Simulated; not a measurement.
# SrHfO3 (Pm-3m): the dielectric response by several routes, part 2 of 2

Wanted: ε∞ of SrHfO3 (Pm-3m) from perturbation theory, a sum over states and the RPA step of G0W0, with cost.

Linear response on LDA, plane waves, PAW. Known limits of the many-body steps: not at the basis limit; no spin-orbit coupling; coarse k mesh.

So far. Step 2 (Response to a homogeneous field): One over ε∞ averages 0.22, near the quarter of exact exchange in PBE0. Step 3 (Independent-particle spectrum): The sum gives ε∞ = 4.68 without local fields.

### Step 3. Independent-particle spectrum (continued)

Level of this step: independent-particle optics on LDA, plane waves, PAW.

Independent particles, no local fields, Gaussian width 0.2 eV. Loss function, xx=yy=zz against photon energy; read off at these points:

photon energy (eV), loss function, xx=yy=zz and a bar:
```
     3.50      0.000 
     4.00      0.006 
     4.50      0.018 #
     5.00      0.041 #
     5.50      0.055 ##
     6.00      0.064 ##
     6.50      0.077 ##
     7.00      0.140 ####
     7.50      0.242 #######
     8.00      0.256 ########
     8.50      0.334 ##########
     9.00      0.180 #####
     9.50      0.160 #####
    10.00      0.192 ######
    10.50      0.196 ######
    11.00      0.229 #######
    11.50      0.340 ##########
    12.00      0.426 #############
    12.50      0.494 ###############
    13.00      0.845 ##########################
    13.20      0.985 ##############################
    13.50      0.693 #####################
    14.00      0.458 ##############
    14.50      0.538 ################
    15.00      0.488 ###############
    15.50      0.530 ################
    16.00      0.642 ####################
    16.10      0.659 ####################
    16.50      0.585 ##################
    17.00      0.583 ##################
    17.50      0.548 #################
    18.00      0.511 ################
    18.50      0.478 ###############
    19.00      0.382 ############
    19.50      0.350 ###########
    20.00      0.287 #########
    20.50      0.262 ########
    21.00      0.244 #######
    21.50      0.282 #########
    22.00      0.380 ############
    22.20      0.416 #############
    22.50      0.361 ###########
    23.00      0.329 ##########
    23.50      0.294 #########
    24.00      0.432 #############
    24.50      0.590 ##################
    25.00      0.939 #############################
```

Independent particles, no local fields, Gaussian width 0.2 eV. ε₁, xx=yy=zz against photon energy:

photon energy (eV), ε₁, xx=yy=zz and a bar from the least value:
```
        0       4.63 ###################
        1       4.70 ####################
        2       4.91 ####################
        3       5.38 ######################
        4       6.66 ##########################
        5       7.75 ##############################
        6       7.47 #############################
        7      -0.15 ###
        8       1.00 #######
        9       2.71 #############
       10       1.91 ##########
       11      -0.58 ##
       12      -0.29 ###
       13      -0.17 ###
       14       1.02 #######
       15       0.89 #######
       16       0.53 ######
       17       0.82 #######
       18       0.97 #######
       19       1.28 ########
       20       1.63 #########
       21       2.05 ###########
       22       0.64 ######
       23       0.51 ######
       24      -1.15 
       25      -0.50 ##
```

### Step 4. RPA screening from the G0W0 run

G0W0 replaces the xc potential by the self-energy, built once from these orbitals. Only a window of levels is corrected, while the sums run over the empty bands that the input names.

This step: G0W0 on LDA, plane waves, PAW.

The input, input.yaml:

```yaml
crystal:
  lattice:
    - [4.1138, 0.0, 0.0]
    - [0.0, 4.1138, 0.0]
    - [0.0, 0.0, 4.1138]
  atoms:
    - { symbol: Sr, position: [0.5, 0.5, 0.5] }
    - { symbol: Hf, position: [0.0, 0.0, 0.0] }
    - { symbol: O, position: [0.5, 0.0, 0.0] }
    - { symbol: O, position: [0.0, 0.5, 0.0] }
    - { symbol: O, position: [0.0, 0.0, 0.5] }
kpoints:
  mp_grid: { grid: [4, 4, 4] }
hamiltonian:
  xc: lda
  pseudopotentials: { kind: paw, paw: { folder: "./paw" } }
scf:
  occupations: { method: fixed }
gw:
  n_empty_bands: 551
  ecut_chi: 230.0
  qp_bands: [v2, c2]
  qp_kpoints: band_edges
  screening: { model: contour_deformation }
```

On the command line:

```sh
$ dft run input.yaml --threads 3 --pin off --max-ram 92160MiB --backend cuda --events-out ev --progress --plain --runs-dir out --devices 1 --max-vram 13GiB
```

Numbers of over 12 decimals in the logs are rounded to 6 here.

What it wrote:

```text
[...]
GPUs: using 1 of 1 available (devices: 1).
[...]
GPU FFT provider: cuFFT
GPU libraries: cuBLAS 13.8.2, cuFFT 12.4.0, cuSOLVER 12.3.4
Crystal: 5 atoms, lattice volume = 69.619 Å³
Basis set: ecut = 420 eV, 1357 PW (Γ)
Bands: 33, of which v1, the nominal top of the filled ones, is band 27 counted from 1 (26 counted from 0)
Symmetry: 48 space group operations
[...]
k-points: 10 of 64
[...]
1    29     14.9759   -11.3810    -4.7140   -17.2559  0.8076    16.1509    16.1368  root
[...]
9    26     10.0249   -25.6385     4.1251   -20.7402  0.7496     9.2439     9.2516  root
     9    27     10.0249   -25.6385     4.1251   -20.7402  0.7496     9.2439     9.2516  root
     9    28     16.1883    -7.6165    -4.7538   -13.5270  0.8282    17.3585    17.3450  root
     9    29     16.1883    -7.6165    -4.7538   -13.5270  0.8282    17.3585    17.3450  root
[key lines of the parts left out:]
SCF converged after 9 iterations
Free energy (F): -20597.121635 eV
Fermi energy:    10.024861 eV
```

It took 14 s on 1 × NVIDIA H100 80GB HBM3 (shared by 6 runs) with 3 threads of AMD EPYC 7R13 (Zen 3), shared host; peak memory 1.6 GiB.

Numbers from this step:

```yaml
bands_summed: 578
rpa_eps_infinity_on_this_mesh_eigenvalues: 4.422, 4.422, 4.422
plane_waves_in_the_screening_matrix: 515
g0w0_gap_on_the_mesh: 5.518 eV
k_of_the_valence_top: -0.5, -0.5, -0.5
k_of_the_conduction_bottom: 0, 0, 0
starting_gap_on_the_mesh: 3.639 eV
least_direct_g0w0_gap_on_the_computed_points: 5.795 eV
```

The gap on the mesh goes from 3.64 eV to 5.52 eV, a correction of +1.88 eV. Between the two edge states, bare exchange in place of the xc potential would open the gap by 10.67 eV, and correlation takes back 8.79 eV.

Mean over the mesh in bins of 0.25 1/Å. Static inverse dielectric function, diagonal against length of q+G:

| length of q+G (Å⁻¹) | static inverse dielectric function, diagonal |
| --- | --- |
| 0.49 | 0.279 |
| 0.80 | 0.342 |
| 0.98 | 0.382 |
| 1.21 | 0.441 |
| 1.51 | 0.511 |
| 1.76 | 0.564 |
| 2.01 | 0.619 |
| 2.27 | 0.669 |
| 2.50 | 0.709 |
| 2.76 | 0.749 |
| 3.01 | 0.782 |
| 3.26 | 0.810 |
| 3.53 | 0.836 |
| 3.77 | 0.856 |
| 4.00 | 0.872 |
| 4.26 | 0.888 |
| 4.51 | 0.902 |
| 4.75 | 0.913 |
| 5.00 | 0.924 |
| 5.26 | 0.934 |
| 5.51 | 0.942 |
| 5.75 | 0.950 |
| 6.00 | 0.957 |
| 6.25 | 0.962 |
| 6.51 | 0.968 |
| 6.75 | 0.973 |
| 7.00 | 0.977 |
| 7.25 | 0.980 |
| 7.50 | 0.983 |
| 7.71 | 0.986 |

### Step 5. The values together

Times are wall times on 1 × NVIDIA H100 80GB HBM3 (shared by 6 runs) with 3 threads of AMD EPYC 7R13 (Zen 3), shared host, good to a factor of about two.

| method | mesh | ε∞, low | middle | high | mean | time |
| --- | --- | --- | --- | --- | --- | --- |
| perturbation theory (local fields and xc kernel) | 6×6×6 (response on 216 points) | 4.48 | 4.48 | 4.48 | 4.48 | 38 s |
| sum over states (no local fields) | 6×6×6 | 4.68 | 4.68 | 4.68 | 4.68 | 27 s |
| RPA with local fields, on the GW mesh | 4×4×4 | 4.42 | 4.42 | 4.42 | 4.42 | 14 s |

### Step 6. Summary of results

* perturbation theory (local fields and xc kernel): 4.48, 4.48, 4.48
* sum over states (no local fields): 4.68, 4.68, 4.68
* RPA with local fields, on the GW mesh: 4.42, 4.42, 4.42

In words: Mean Born effective charge: Sr1 2.58, Hf2 5.78, O3 -2.79 e. Distinct peaks of the ε₂, xx=yy=zz stand at 6.7, 10.7 and 23.4 eV; the one at 6.7 eV is strongest. Distinct peaks of the loss function, xx=yy=zz stand at 8.5, 13.2, 16.1 and 22.2 eV; the one at 13.2 eV is strongest. The sum without local fields gives 4.68 in the mean against 4.48 by perturbation theory; local fields lower ε∞ and the xc kernel gives part of it back, though the sum also carries the error of its own mesh. The RPA values on the 4×4×4 mesh average 0.99 times those of perturbation theory (means 4.42 and 4.48). Without the xc kernel RPA should lie a little lower, and the mean does, by little. LDA usually puts the gap too low, which tends to raise ε∞. Ions are clamped, so the lattice part of the static constant is not in these numbers.

[Paths, hosts, dates, memory and timing lines, banners, echoed tables and standing remarks are left out of the program output.]

[Logs are printed without paths, hosts, clocks, repeated set-up lines and the standing remarks that a program may print on its own settings, such as how far it seeks lower states.]

[Runs of the session that timed out or met a known fault of the program may be left out.]

[Cells called generated may have been cut or substituted from an entry of the Crystallography Open Database or the Materials Project.]

[Hosts, paths, dates, database ids (printed as entryN), source tags and the programs' standing remarks are cut or masked in the printed files.]
